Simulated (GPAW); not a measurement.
# How little is enough? Convergence of the optics of K2S

Which mesh, basis and number of bands does the spectrum of K2S need?

Calculated with GPAW 26.7.0; DFT, PBE, plane-wave PAW (GPAW data sets), scalar-relativistic, RPA, optical limit.

### Step 1. Set-up

The structure is cubic, space group Fm-3m (No. 225). Conventional cell: a = 7.391 Å, b = 7.391 Å, c = 7.391 Å, α = 90.00°, β = 90.00°, γ = 90.00°. K has 4 S at 3.20 Å nearest. Nearest to S lie 8 K at 3.20 Å. Farther neighbours and most contacts between anions are not listed.

### Step 2. Ground state

The self-consistent density comes first; it also tells whether there is a gap, which decides the occupations and the need for a Drude term.

gs.py reads:

```python
from ase import Atoms
from ase.dft.bandgap import bandgap
from gpaw import GPAW, PW, FermiDirac

atoms = Atoms(['K', 'K', 'S'],
              cell=[[0.000000000000, 3.695500000000, 3.695500000000],
                    [3.695500000000, 0.000000000000, 3.695500000000],
                    [3.695500000000, 3.695500000000, 0.000000000000]],
              scaled_positions=[[0.750000000000, 0.750000000000, 0.750000000000],
                                [0.250000000000, 0.250000000000, 0.250000000000],
                                [0.000000000000, 0.000000000000, 0.000000000000]],
              pbc=[True, True, True])
atoms.calc = GPAW(mode=PW(500), xc='PBE', kpts={'size': (5, 5, 5), 'gamma': True},
                  occupations=FermiDirac(0.05), maxiter=150, txt='gs.txt')
print('energy (eV)', atoms.get_potential_energy())
print('Fermi level (eV)', atoms.calc.get_fermi_level())
print('valence electrons', atoms.calc.get_number_of_electrons())
print('gap (eV)', bandgap(atoms.calc, output=None)[0])
print('direct gap (eV)', bandgap(atoms.calc, direct=True, output=None)[0])
atoms.calc.write('gs.gpw')
```

Command:

```
> OMP_NUM_THREADS=1 python gs.py
```

Numbers of over 12 decimals in the logs are rounded to 6 here.

What it wrote:

```text
__  _  _
 | _ |_)|_||  |
 |__||  | ||/\| - 26.7.0

Versions:
  Python: 3.12.14
  ASE:    3.29.0
  Numpy:  2.5.5
  Scipy:  1.18.1
  Libxc:  7.0.0

Input parameters:
  mode=PW(ecut=500.0),
  kpts=MonkhorstPack(size=(5, 5, 5), gamma=True),
  maxiter=150,
  occupations=Occupations(name='fermi-dirac', width=0.05, fixmagmom=False),
  xc=XC(name='PBE')

Diagonalizing LCAO Hamiltonian
Converting LCAO to pw mode

[...]
|         12 |         3.819 |     0.000 |
|         13 |         8.889 |     0.000 |

Gap: 2.407 eV
Transition (v -> c):
  (s=0, k=6, n=11, [0.40, 0.40, -0.20]) -> (s=0, k=0, n=12, [0.00, 0.00, 0.00])
Direct/indirect transitions are different
Direct gap: 2.595 eV
Transition at: (s=0, k=0, n=11, [0.00, 0.00, 0.00])

--- standard output ---
energy (eV) -9.755826
Fermi level (eV) 2.718549
valence electrons 24.0
gap (eV) 2.407495
direct gap (eV) 2.595035
[key lines of the parts left out:]
Converged in 9 steps
Free energy:      -9.755826
dipole moment: (-23.677156, -23.677156, -23.677156)  # |e|*Ang
```

Run time: 13 s. Hardware: 1 thread of Arm Neoverse N1, shared host; peak memory 0.15 GiB.

There is a gap, 2.41 eV on this mesh (points off the mesh can give less), so no carriers' term is needed.

### Step 3. Bands for the response

At the fixed density, many empty bands are solved on the mesh of the response, since the spectrum sums over them.

nscf.py reads:

```python
from ase.dft.bandgap import bandgap
from gpaw import GPAW, FermiDirac

calc = GPAW('gs.gpw').fixed_density(kpts={'size': (8, 8, 8), 'gamma': True}, nbands=95, convergence={'bands': 89},
                                    occupations=FermiDirac(0.001), txt='nscf.txt')
print('gap (eV)', bandgap(calc, output=None)[0])
print('direct gap (eV)', bandgap(calc, direct=True, output=None)[0])
print('top band over the Fermi level (eV)', min(calc.get_eigenvalues(kpt=k)[88] for k in range(len(calc.get_ibz_k_points()))) - calc.get_fermi_level())
calc.write('full.gpw', mode='all')
```

Command:

```
> OMP_NUM_THREADS=1 python nscf.py
```

What it wrote:

```text
Diagonalizing LCAO Hamiltonian
Converting LCAO to pw mode
convergence criteria:
- Maximum integral of absolute [eigenst]ate change: 4e-08 eV^2 / valence electron
maximum number of iterations: 150

SCF iterations
|iter     |      energy | eigst |  dens |
|iter:   1||             | +4.06 |       |
|iter:   2||             | +2.85 |       |
|iter:   3||             | +1.82 |       |
[...]
|iter:  18||             | -7.10 |       |
|iter:  19||             | -7.34 |       |
|iter:  20||             | -7.55c|       |
SCF steps: 20
  __  _  _
 | _ |_)|_||  |
 |__||  | ||/\| - 26.7.0

Versions:
  Python: 3.12.14
  ASE:    3.29.0
  Numpy:  2.5.5
  Scipy:  1.18.1
  Libxc:  7.0.0

Input parameters:
  mode=PW(ecut=500.0),
  convergence={'bands': 89},
  gpts=array([27, 27, 27]),
  kpts=MonkhorstPack(size=(8, 8, 8), gamma=True),
  maxiter=150,
  nbands=95,
  occupations=Occupations(name='fermi-dirac', width=0.001, fixmagmom=False),
  parallel={},
  xc=XC(name='PBE')

--- standard output ---
gap (eV) 2.398175
direct gap (eV) 2.595035
top band over the Fermi level (eV) 41.311086
```

The job ended after 6.9 min (1 thread; peak memory 0.29 GiB).

### Step 4. Dielectric function, RPA

Transitions between filled and empty bands, summed over the zone, give the optical response, so mesh, band count and broadening shape it.

The induced potential is part of this response.

df.py reads:

```python
from gpaw.response.df import DielectricFunction

df = DielectricFunction('full.gpw', frequencies={'type': 'nonlinear', 'domega0': 0.03, 'omega2': 8},
                        ecut=60,
                        eta=0.15,
                        nbands=89,
                        txt='df.txt')
for direction in ['x']:
    df.get_dielectric_function(xc='RPA', direction=direction, filename=f'df_{direction}.csv')
```

Command:

```
> OMP_NUM_THREADS=1 python df.py
```

What it wrote:

```text
Using integrator: PointIntegrator
NonLinearFrequencyDescriptor(from 0.000 to 75.033 eV, 513 points)
Nonperiodic BCs:  [False False False]
Using integrator: PointIntegrator
NonLinearFrequencyDescriptor(from 0.000 to 75.033 eV, 513 points)
Nonperiodic BCs:  [False False False]

Calculating chi0 body with:
    Ground state adapter containing:
    Number of spins: 1
    Number of kpoints: 512
    Number of irreducible kpoints: 29
    Number of completely occupied states: 12
    Number of partially occupied states: 12

    Linear response parametrization:
    q_c: [0.0, 0.0, 0.0]
[...]
Calculating chi0 optical extensions with:
    Ground state adapter containing:
    Number of spins: 1
    Number of kpoints: 512
    Number of irreducible kpoints: 29
    Number of completely occupied states: 12
    Number of partially occupied states: 12

    Linear response parametrization:
    Number of frequency points: 513
    Planewave cutoff: 60.0
    Number of bands: 89
    Number of planewaves: 113
    Broadening (eta): 0.15
Integrating chi0 head and wings.

Symmetries of q_c:
    Direct symmetries (Uq -> q): 48
    Indirect symmetries (TUq -> q): 0
In total 48 allowed symmetries.

29 groups of equivalent kpoints. 94.3359375% reduction.

Integral kind: spectral function wings
```

Wall time 50 s (1 thread); peak memory 0.53 GiB.

Values under the direct gap are tails of Lorentzian lines. Table of Im ε, E ∥ x by photon energy; read off at these points:

photon energy (eV), Im ε, E ∥ x and a bar:
```
     0.00       0.00 
     0.50       0.01 
     1.00       0.02 
     1.50       0.04 
     2.00       0.07 #
     2.50       0.23 ###
     3.00       0.86 ##########
     3.50       1.32 ###############
     4.00       2.07 #######################
     4.33       2.36 ##########################
     4.50       1.94 ######################
     5.00       0.74 ########
     5.50       2.55 #############################
     5.61       2.68 ##############################
     6.00       2.39 ###########################
     6.50       2.24 #########################
     7.00       1.29 ##############
     7.50       1.31 ###############
     8.00       1.44 ################
     8.50       2.07 #######################
     9.00       2.68 ##############################
     9.50       1.34 ###############
    10.00       0.78 #########
    10.50       0.40 ####
    11.00       0.29 ###
    11.50       0.57 ######
    12.00       0.78 #########
    12.50       0.62 #######
    13.00       0.54 ######
    13.50       0.55 ######
    14.00       0.64 #######
    14.50       0.60 #######
```

The most distinct maxima of the Im ε, E ∥ x lie at 4.33, 5.61, 8.96 and 12.02 eV, the highest at 8.96 eV. 

### Step 5. K-mesh of the sum at mesh points

A plain sum over mesh points converges slowly, because sharp features of the joint density of states are sampled at few places.

df.py, as its differences from that of step 4:

```diff
@@ -5,3 +5,3 @@
                         eta=0.15,
-                        nbands=89,
+                        nbands=60,
                         txt='df.txt')
```

Each run of this series follows a band step on its own mesh, and only the first axis is run.

| k-mesh of the sum at mesh points | electronic dielectric constant ε∞, mean over x, y and z (by symmetry where fewer were run) | against the last (%) | curve against the last (%) | time | memory (GiB) |
| --- | --- | --- | --- | --- | --- |
| 3×3×3 | 2.895 | +3.08 | 30.7 | 41 s | 0.5 |
| 4×4×4 | 2.822 | +0.48 | 15.1 | 74 s | 0.51 |
| 6×6×6 | 2.804 | -0.16 | 6.6 | 2.4 min | 0.51 |
| 8×8×8 | 2.809 | +0.00 | 0.0 | 7.8 min | 0.53 |

The curve's departure is the area between Im ε of a run and of the last, over the area under the last, as far as both reach. Times are for 1 thread of Arm Neoverse N1, shared host, the bands' step included.

The Im ε has structure finer than the step of the table below, so its rows give means over 0.5 eV, whole bins alone (the curve runs from 0 to 15.0 eV). Peaks (eV: height): 3×3×3 2.62: 1.83, 4.11: 3.84, 6.02: 3.02, 6.76: 2.82, 8.64: 3.04, 11.94: 1.24; 6×6×6 3.18: 1.23, 4.38: 2.37, 5.56: 2.82, 6.18: 2.68, 8.96: 2.72, 11.87: 0.767; 8×8×8 4.33: 2.36, 5.61: 2.68, 8.96: 2.70, 12.02: 0.786.

The runs together. Table of Im ε by photon energy; means over each step:

| photon energy (eV) | 3×3×3 | 6×6×6 | 8×8×8 |
| --- | --- | --- | --- |
| 0.5 | 0.0119 | 0.00910 | 0.00908 |
| 1.0 | 0.0276 | 0.0202 | 0.0201 |
| 1.5 | 0.0571 | 0.0370 | 0.0367 |
| 2.0 | 0.163 | 0.0747 | 0.0718 |
| 2.5 | 1.12 | 0.266 | 0.240 |
| 3.0 | 0.452 | 0.788 | 0.749 |
| 3.5 | 0.508 | 1.04 | 1.21 |
| 4.0 | 2.70 | 2.00 | 1.89 |
| 4.5 | 2.09 | 1.77 | 1.82 |
| 5.0 | 0.645 | 0.901 | 0.866 |
| 5.5 | 1.82 | 2.35 | 2.34 |
| 6.0 | 2.54 | 2.45 | 2.44 |
| 6.5 | 2.14 | 2.21 | 2.24 |
| 7.0 | 1.65 | 1.40 | 1.42 |
| 7.5 | 1.14 | 1.36 | 1.35 |
| 8.0 | 1.86 | 1.48 | 1.48 |
| 8.5 | 2.48 | 2.03 | 2.06 |
| 9.0 | 1.77 | 2.44 | 2.46 |
| 9.5 | 1.22 | 1.48 | 1.42 |
| 10.0 | 0.928 | 0.809 | 0.812 |
| 10.5 | 0.399 | 0.390 | 0.423 |
| 11.0 | 0.508 | 0.348 | 0.316 |
| 11.5 | 0.673 | 0.566 | 0.558 |
| 12.0 | 1.06 | 0.696 | 0.743 |
| 12.5 | 0.348 | 0.662 | 0.629 |
| 13.0 | 0.257 | 0.521 | 0.549 |
| 13.5 | 0.430 | 0.576 | 0.570 |
| 14.0 | 0.654 | 0.651 | 0.635 |
| 14.5 | 0.890 | 0.592 | 0.633 |

From 4×4×4 on, the result stays within 1 % of the last run, at 16 % of its time. The curve still moves by 7 % between the last two runs.

### Step 6. Number of bands

Each empty band adds transitions at higher energy and a little to the static response.

df.py, as its differences from that of step 5:

```diff
@@ -5,3 +5,3 @@
                         eta=0.15,
-                        nbands=60,
+                        nbands=18,
                         txt='df.txt')
```

The other runs of the series differ from it in this setting alone.

| number of bands | electronic dielectric constant ε∞, mean over x, y and z (by symmetry where fewer were run) | against the last (%) | time | memory (GiB) |
| --- | --- | --- | --- | --- |
| 18 bands | 2.476 | -11.85 | 7.2 min | 0.46 |
| 24 bands | 2.727 | -2.89 | 7.2 min | 0.47 |
| 35 bands | 2.783 | -0.90 | 7.3 min | 0.47 |
| 58 bands | 2.803 | -0.22 | 7.5 min | 0.51 |
| 89 bands | 2.809 | +0.00 | 7.8 min | 0.53 |

Times are for 1 thread of Arm Neoverse N1, shared host, the bands' step included.

The runs together. Im ε against photon energy; read off at these points:

| photon energy (eV) | 18 bands | 35 bands | 89 bands |
| --- | --- | --- | --- |
| 0.00 | 0 | 0 | 0 |
| 0.09 | 0.00157 | 0.00156 | 0.00158 |
| 0.18 | 0.00316 | 0.00314 | 0.00319 |
| 0.27 | 0.00479 | 0.00476 | 0.00483 |
| 0.37 | 0.00646 | 0.00643 | 0.00652 |
| 0.46 | 0.00820 | 0.00815 | 0.00827 |
| 0.56 | 0.0100 | 0.00995 | 0.0101 |
| 0.65 | 0.0119 | 0.0118 | 0.0120 |
| 0.75 | 0.0139 | 0.0138 | 0.0140 |
| 0.85 | 0.0160 | 0.0160 | 0.0162 |
| 0.98 | 0.0192 | 0.0190 | 0.0193 |
| 1.08 | 0.0217 | 0.0216 | 0.0219 |
| 1.18 | 0.0246 | 0.0244 | 0.0247 |
| 1.28 | 0.0277 | 0.0275 | 0.0279 |
| 1.38 | 0.0312 | 0.0310 | 0.0314 |
| 1.49 | 0.0353 | 0.0350 | 0.0355 |
| 1.59 | 0.0399 | 0.0396 | 0.0401 |
| 1.70 | 0.0454 | 0.0451 | 0.0456 |
| 1.80 | 0.0520 | 0.0516 | 0.0523 |
| 1.91 | 0.0602 | 0.0598 | 0.0605 |
| 2.02 | 0.0708 | 0.0703 | 0.0711 |
| 2.13 | 0.0851 | 0.0844 | 0.0854 |
| 2.24 | 0.106 | 0.105 | 0.106 |
| 2.36 | 0.140 | 0.139 | 0.140 |
| 2.47 | 0.201 | 0.200 | 0.202 |
| 2.59 | 0.293 | 0.292 | 0.295 |
| 2.70 | 0.379 | 0.377 | 0.380 |
| 2.82 | 0.590 | 0.588 | 0.593 |
| 2.98 | 0.866 | 0.861 | 0.867 |
| 3.10 | 0.771 | 0.765 | 0.770 |
| 3.22 | 0.794 | 0.789 | 0.795 |
| 3.34 | 0.994 | 0.987 | 0.996 |
| 3.47 | 1.23 | 1.22 | 1.23 |
| 3.59 | 1.43 | 1.42 | 1.43 |
| 3.72 | 1.28 | 1.27 | 1.29 |
| 3.85 | 1.47 | 1.46 | 1.48 |
| 3.98 | 2.01 | 2.01 | 2.03 |
| 4.11 | 2.12 | 2.11 | 2.14 |

From 35 bands on, the result stays within 1 % of the last run, at 94 % of its time.

### Step 7. Local-field cutoff

This series holds local fields. The dielectric matrix grows with this cutoff, and its cost grows faster.

df.py reads:

```python
from gpaw.response.df import DielectricFunction

df = DielectricFunction('full.gpw', frequencies={'type': 'nonlinear', 'domega0': 0.03, 'omega2': 8},
                        ecut=10,
                        eta=0.15,
                        nbands=89,
                        txt='df.txt')
for direction in ['x']:
    df.get_dielectric_function(xc='RPA', direction=direction, filename=f'df_{direction}.csv')
```

The other runs of the series differ from it in this setting alone.

| local-field cutoff | electronic dielectric constant ε∞, mean over x, y and z (by symmetry where fewer were run) | against the last (%) | main peak (eV) | curve against the last (%) | time | memory (GiB) |
| --- | --- | --- | --- | --- | --- | --- |
| 10 eV | 2.958 | +5.41 | 5.56 | 12.7 | 7.6 min | 0.24 |
| 20 eV | 2.958 | +5.41 | 8.93 | 11.6 | 7.6 min | 0.25 |
| 40 eV | 2.835 | +1.04 | 8.97 | 2.3 | 7.7 min | 0.29 |
| 60 eV | 2.809 | +0.11 | 8.98 | 0.6 | 7.8 min | 0.53 |
| 100 eV | 2.806 | +0.02 | 8.98 | 0.2 | 8.3 min | 1.8 |
| 150 eV | 2.806 | +0.00 | 8.98 | 0.0 | 9.4 min | 4.1 |

Times are for 1 thread of Arm Neoverse N1, shared host, the bands' step included.

The runs together. Table of Im ε by photon energy; read off at these points:

| photon energy (eV) | 10 eV | 60 eV | 150 eV |
| --- | --- | --- | --- |
| 0.00 | 0 | 0 | 0 |
| 0.50 | 0.00922 | 0.00901 | 0.00899 |
| 1.00 | 0.0203 | 0.0199 | 0.0198 |
| 1.50 | 0.0369 | 0.0360 | 0.0360 |
| 2.00 | 0.0705 | 0.0688 | 0.0686 |
| 2.50 | 0.233 | 0.225 | 0.224 |
| 3.00 | 0.886 | 0.857 | 0.853 |
| 3.50 | 1.36 | 1.32 | 1.31 |
| 4.00 | 2.01 | 2.07 | 2.07 |
| 4.33 | 2.16 | 2.36 | 2.36 |
| 4.50 | 1.73 | 1.94 | 1.94 |
| 5.00 | 0.777 | 0.740 | 0.737 |
| 5.50 | 2.82 | 2.55 | 2.55 |
| 5.56 | 2.86 | 2.65 | 2.65 |
| 5.61 | 2.85 | 2.68 | 2.68 |
| 6.00 | 2.51 | 2.39 | 2.39 |
| 6.50 | 2.22 | 2.24 | 2.25 |
| 7.00 | 1.33 | 1.29 | 1.29 |
| 7.50 | 1.55 | 1.31 | 1.30 |
| 8.00 | 1.82 | 1.44 | 1.42 |
| 8.50 | 2.73 | 2.07 | 2.06 |
| 8.58 | 2.85 | 2.25 | 2.24 |
| 9.00 | 2.30 | 2.68 | 2.68 |
| 9.50 | 0.989 | 1.34 | 1.36 |
| 10.00 | 0.588 | 0.784 | 0.798 |
| 10.50 | 0.364 | 0.401 | 0.403 |
| 11.00 | 0.310 | 0.286 | 0.285 |
| 11.50 | 0.662 | 0.571 | 0.567 |
| 12.00 | 0.859 | 0.784 | 0.783 |
| 12.50 | 0.646 | 0.623 | 0.623 |
| 13.00 | 0.637 | 0.536 | 0.531 |
| 13.50 | 0.765 | 0.545 | 0.531 |
| 13.69 | 0.876 | 0.625 | 0.604 |
| 14.00 | 0.754 | 0.639 | 0.645 |
| 14.50 | 0.708 | 0.604 | 0.603 |

From 60 eV on, the result stays within 1 % of the last run, at 82 % of its time. The whole curve is within 5 % from 40 eV on.

### Step 8. Summary of results

```yaml
k_mesh_of_the_sum_at_mesh_points: 4×4×4 (2.822, 74 s)
number_of_bands: 35 bands (2.783, 7.3 min)
local_field_cutoff: 60 eV (2.809, 7.8 min)
```

What this shows: Settings that hold the static response within 1 %: number of bands: 35 bands; local-field cutoff: 60 eV; k-mesh of the sum at mesh points: 4×4×4. The static response is most sensitive to the number of bands, where the cheapest run is off by 11.8 %. For the whole curve within 5 %: local-field cutoff: 40 eV. Converging each setting alone doesn't prove that they hold together. Convergence concerns the numerics only. Excitons and phonon-assisted transitions are missing; PBE gaps are as a rule too small, which pulls the onset down and ε∞ up. The sum runs over mesh points, so small or evenly spaced maxima can still be ripples of the mesh.

[Machine, clock and banner lines and Python warnings are left out of the logs.]

[Logs are printed without paths, hosts, clocks, repeated set-up lines and the standing remarks that a program may print on its own settings, such as how far it seeks lower states.]

[Hosts, paths, dates, database ids (printed as entryN), source tags and the programs' standing remarks are cut or masked in the printed files.]
